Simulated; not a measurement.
# EuS (Fm-3m): the cell at rest

Task: relax EuS (Fm-3m) tightly.

Method: DFT PBEsol+U, scalar-relativistic, plane waves, PAW.

The database entry behind the starting cell differs from later determinations by our own check (0.1 to 0.3 % short, probably kX units), so it need not match the best structure at ambient conditions.

### Step 1. The structure

The structure is cubic, space group Fm-3m (No. 225). The conventional cell has a = 5.957 Å, b = 5.957 Å, c = 5.957 Å, α = 90.00°, β = 90.00°, γ = 90.00°. Nearest to Eu lie 6 S at 2.98 Å. Nearest to S lie 6 Eu at 2.98 Å. Farther neighbours and most contacts between anions are not listed.

### Step 2. A magnetic order at the starting cell, 2 atoms

Phonons depend on the magnetic state, so simple orders are compared first, at the starting cell. This run starts ferromagnetic.

input.yaml reads:

```yaml
crystal:
  lattice:
    - [0.0, 2.9785, 2.9785]
    - [2.9785, 0.0, 2.9785]
    - [2.9785, 2.9785, 0.0]
  atoms:
    - { symbol: Eu, position: [0.0, 0.0, 0.0], spin: 7.0 }
    - { symbol: S, position: [0.5, 0.5, 0.5] }
kpoints:
  mp_grid: { grid: [8, 8, 8] }
hamiltonian:
  xc: pbesol
  hubbard: { sites: [{ species: Eu, l: f, u_eff: 6.0 }] }
scf:
  occupations: { method: gaussian, width: 0.05 }
  max_iter: 100
output:
  forces: true
  stress: true
  eigenvalues: true
  populations: true
magnetization:
  spin_polarized: true
```

Launch:

```console
dft run input.yaml --threads 4 --pin off --max-ram 14336MiB --backend cpu --events-out ev --progress --plain --runs-dir out
```

Numbers of over 12 decimals in the logs are rounded to 6 here.

The program printed:

```text
Eu: projections on atomic orbitals take those of the free atom [Kr 4d10] 4f7 5s2 5p6 5d0 6s2, of charge +0.00 (hamiltonian.pseudopotentials.projection_atoms); the dataset's partial waves leave at most 1.0e-3 of an orbital's norm unspanned inside its sphere
[...]
k-point 28 ↓: bands = [... 8 lower, 12.5672, 12.5672, 14.5800, 15.1958, 16.3895, 18.0799, 18.0799, 18.3220, ... 6 higher]
Occupation matrices written to <dir>
--- Löwdin populations: 2 sites ---
  site symbol       q [e]    m [muB]
     0     Eu     16.7089     7.0845
     1      S      6.2598    -0.0917
  spilling = 0.001362 (of n_electrons = 23.000000)
[key lines of the parts left out:]
SCF converged after 11 iterations (7 of them in the search for the orbital order of the open f shells)
Magnetization: 7.0000 μB (15.0000 up, 8.0000 down)
Free energy (F): -9553.428429 eV
Fermi energy:    9.137708 eV
P = ⅓ Tr σ = -2.1143 GPa (-21.143 kbar)
```

Wall time 3.2 s (4 threads of Intel Xeon 6975P-C (Granite Rapids), shared host); peak memory 0.49 GiB; 7.9 s of CPU time.

Numbers from this step:

- magnetization: 7 μB
- absolute magnetization: 7.142 μB
- site moments: 6.860, -0.06729 μB
- pressure: -2.114 GPa
- gap on the k-mesh: 0.5750 eV
- volume per atom: 26.42 Å³
- gap by spin: 0.5750, 2.280 eV
- direct gap on mesh: 1.000 eV

At this level the gap is 0.57 eV on the k-mesh of the self-consistent run, which can miss the band edges. The cell carries a net spin moment of 7.00 μB and an absolute one of 7.14 μB.

### Step 3. A magnetic order at the starting cell, 4 atoms

Phonons depend on the magnetic state, so simple orders are compared first, at the starting cell. This run starts antiferromagnetic, q = (0.5, 0.5, 0.5).

System of this step: EuS (Fm-3m). It takes space group Fm-3m (No. 225, cubic). The conventional cell has a = 5.957 Å, b = 5.957 Å, c = 5.957 Å, α = 90.00°, β = 90.00°, γ = 90.00°. Eu has 6 S at 2.98 Å nearest. Nearest to S lie 6 Eu at 2.98 Å. Farther neighbours and most contacts between anions are not listed.

input.yaml, the sections that differ from step 2:

```yaml
crystal:
  lattice:
    - [2.9785, 0.0, -2.9785]
    - [2.9785, -2.9785, 0.0]
    - [-2.9785, -2.9785, -5.957]
  atoms:
    - { symbol: Eu, position: [0.0, 0.5, 0.5], spin: -7.0 }
    - { symbol: Eu, position: [0.0, 0.0, 0.0], spin: 7.0 }
    - { symbol: S, position: [0.5, 0.25, 0.75] }
    - { symbol: S, position: [0.5, 0.75, 0.25] }
kpoints:
  mp_grid: { grid: [9, 9, 9] }
# hamiltonian, scf, output, magnetization: as in step 2
```

The program printed:

```text
[...]
Crystal: 4 atoms, lattice volume = 105.695 Å³
Basis set: ecut = 420 eV, 2093 PW (Γ), exchange–correlation on 60×60×100 points (8 copies of the dense FFT grid, shifted against one another)
Bands: 39, of which v1, the nominal top of the filled ones, is band 23 counted from 1 (22 counted from 0)
Symmetry: 12 space group operations
[...]
k-point 84 ↓: bands = [... 19 lower, 7.7942, 7.8377, 7.8594, 7.8621, 12.0467, 12.2266, 12.8525, 13.5007, ... 12 higher]
Occupation matrices written to <dir>
--- Löwdin populations: 4 sites ---
  site symbol       q [e]    m [muB]
     0     Eu     16.7069    -7.0548
     1     Eu     16.7069     7.0548
     2      S      6.2613    -0.0000
     3      S      6.2613    -0.0000
  spilling = 0.001380 (of n_electrons = 46.000000)
[key lines of the parts left out:]
SCF converged after 12 iterations (7 of them in the search for the orbital order of the open f shells)
Magnetization: 0.0000 μB (23.0000 up, 23.0000 down)
Free energy (F): -19106.847572 eV
Fermi energy:    9.120827 eV
P = ⅓ Tr σ = -2.0067 GPa (-20.067 kbar)
```

Elapsed: 14 s, on 4 threads; peak memory 1 GiB.

This step gave:

```
absolute magnetization : 14.17 μB
site moments           : -6.861, 6.861, -2.95e-7, -2.95e-7 μB
pressure               : -2.007 GPa
gap on the k-mesh      : 1.209 eV
gap by spin            : 1.209, 1.209 eV
direct gap on mesh     : 1.516 eV
```

At this level the gap is 1.21 eV on the k-mesh of the self-consistent run, which can miss the band edges. The cell carries a net spin moment of 0.00 μB and an absolute one of 14.17 μB, so the moments cancel.

### Step 4. A magnetic order at the starting cell, 4 atoms (run 2)

Phonons depend on the magnetic state, so simple orders are compared first, at the starting cell. This run starts antiferromagnetic, q = (0.5, 0.5, 0).

input.yaml, the sections that differ from step 3:

```yaml
crystal:
  lattice:
    - [2.9785, -2.9785, 0.0]
    - [-2.9785, -2.9785, 0.0]
    - [0.0, 0.0, -5.957]
  atoms:
    - { symbol: Eu, position: [0.5, 0.5, 0.5], spin: -7.0 }
    - { symbol: Eu, position: [0.0, 0.0, 0.0], spin: 7.0 }
    - { symbol: S, position: [0.5, 0.5, 0.0] }
    - { symbol: S, position: [0.0, 0.0, 0.5] }
kpoints:
  mp_grid: { grid: [8, 8, 6] }
# hamiltonian, scf, output, magnetization: as in step 3
```

The program printed:

```text
[...]
Crystal: 4 atoms, lattice volume = 105.695 Å³
Basis set: ecut = 420 eV, 2071 PW (Γ), exchange–correlation on 60×60×80 points (8 copies of the dense FFT grid, shifted against one another)
Bands: 39, of which v1, the nominal top of the filled ones, is band 23 counted from 1 (22 counted from 0)
Symmetry: 16 space group operations
[...]
k-point 59 ↓: bands = [... 19 lower, 7.8077, 7.8163, 7.8293, 7.9955, 12.0421, 12.0421, 12.6978, 12.6978, ... 12 higher]
Occupation matrices written to <dir>
--- Löwdin populations: 4 sites ---
  site symbol       q [e]    m [muB]
     0     Eu     16.7072    -7.0352
     1     Eu     16.7072     7.0352
     2      S      6.2613    -0.0318
     3      S      6.2613     0.0318
  spilling = 0.001370 (of n_electrons = 46.000000)
[key lines of the parts left out:]
SCF converged after 16 iterations (8 of them in the search for the orbital order of the open f shells)
Magnetization: 0.0000 μB (23.0000 up, 23.0000 down)
Free energy (F): -19106.841121 eV
Fermi energy:    9.139675 eV
P = ⅓ Tr σ = -2.0035 GPa (-20.035 kbar)
```

Wall time 13 s (4 threads); peak memory 0.82 GiB; 46 s of CPU time.

The cell carries a net spin moment of 0.00 μB and an absolute one of 14.10 μB, so the moments cancel.

### Step 5. The orders compared

An antiferromagnetic start is carried into the relaxation if it ends more than 3 meV per atom below the ferromagnetic start.

This step gave:

```
start carried on : ferromagnetic
```

Orders, by row:

```csv
starting order,atoms,energy from the first start (meV/atom),largest moment (μB),gap on mesh (eV),net moment of the cell (μB),order kept
ferromagnetic,2,0,6.86,0.57,7,yes
"antiferromagnetic, q = (0.5, 0.5, 0.5)",4,2.3,6.86,1.21,0,yes
"antiferromagnetic, q = (0.5, 0.5, 0)",4,3.9,6.85,1.04,0,yes
```

The start carried on is the ferromagnetic one.

### Step 6. A coarse first look

First a cheap look: the gap decides the mesh and the occupations, the pressure tells how far the cell has to move.

System of this step: EuS (Fm-3m). The structure is cubic, space group Fm-3m (No. 225). Conventional cell: a = 5.957 Å, b = 5.957 Å, c = 5.957 Å, α = 90.00°, β = 90.00°, γ = 90.00°. Nearest to Eu lie 6 S at 2.98 Å. Nearest to S lie 6 Eu at 2.98 Å. Farther neighbours and most contacts between anions are not listed.

input.yaml, the sections that differ from step 4:

```yaml
crystal:
  lattice:
    - [0.0, 2.9785, 2.9785]
    - [2.9785, 0.0, 2.9785]
    - [2.9785, 2.9785, 0.0]
  atoms:
    - { symbol: Eu, position: [0.0, 0.0, 0.0], spin: 7.0 }
    - { symbol: S, position: [0.5, 0.5, 0.5] }
kpoints:
  mp_grid: { grid: [6, 6, 6] }
scf:
  occupations: { method: gaussian, width: 0.1 }
  lower_state_search: "off"
# hamiltonian, output, magnetization: as in step 4
```

The program printed:

```text
[...]
Crystal: 2 atoms, lattice volume = 52.847 Å³
Basis set: ecut = 420 eV, 1037 PW (Γ), exchange–correlation on 60×60×60 points (8 copies of the dense FFT grid, shifted against one another)
Bands: 19, of which v1, the nominal top of the filled ones, is band 12 counted from 1 (11 counted from 0)
Symmetry: 48 space group operations
[...]
k-point 15 ↓: bands = [... 8 lower, 11.2947, 14.0144, 14.4395, 15.3767, 16.3803, 16.5226, 17.9193, 18.1683, ... 3 higher]
Occupation matrices written to <dir>
--- Löwdin populations: 2 sites ---
  site symbol       q [e]    m [muB]
     0     Eu     16.7078     7.0833
     1      S      6.2608    -0.0904
  spilling = 0.001364 (of n_electrons = 23.000000)
[key lines of the parts left out:]
SCF converged after 11 iterations
Magnetization: 7.0000 μB (15.0000 up, 8.0000 down)
Free energy (F): -9553.427191 eV
Fermi energy:    9.139097 eV
P = ⅓ Tr σ = -2.0861 GPa (-20.861 kbar)
```

Elapsed: 0.85 s, on 4 threads; peak memory 0.43 GiB.

This step gave:

- magnetization: 7.000 μB
- absolute magnetization: 7.140 μB
- site moments: 6.860, -0.06637 μB
- pressure: -2.086 GPa
- gap on the k-mesh: 0.5746 eV
- gap by spin: 0.5746, 2.277 eV
- direct gap on mesh: 0.9995 eV

The coarse mesh shows a gap of 0.57 eV and a pressure of -2.1 GPa.

(Continued in part 2 of 2.)

[Logs are printed without paths, hosts, clocks, repeated set-up lines and the standing remarks that a program may print on its own settings, such as how far it seeks lower states.]

[Hosts, paths, dates, database ids (printed as entryN), source tags and the programs' standing remarks are cut or masked in the printed files.]
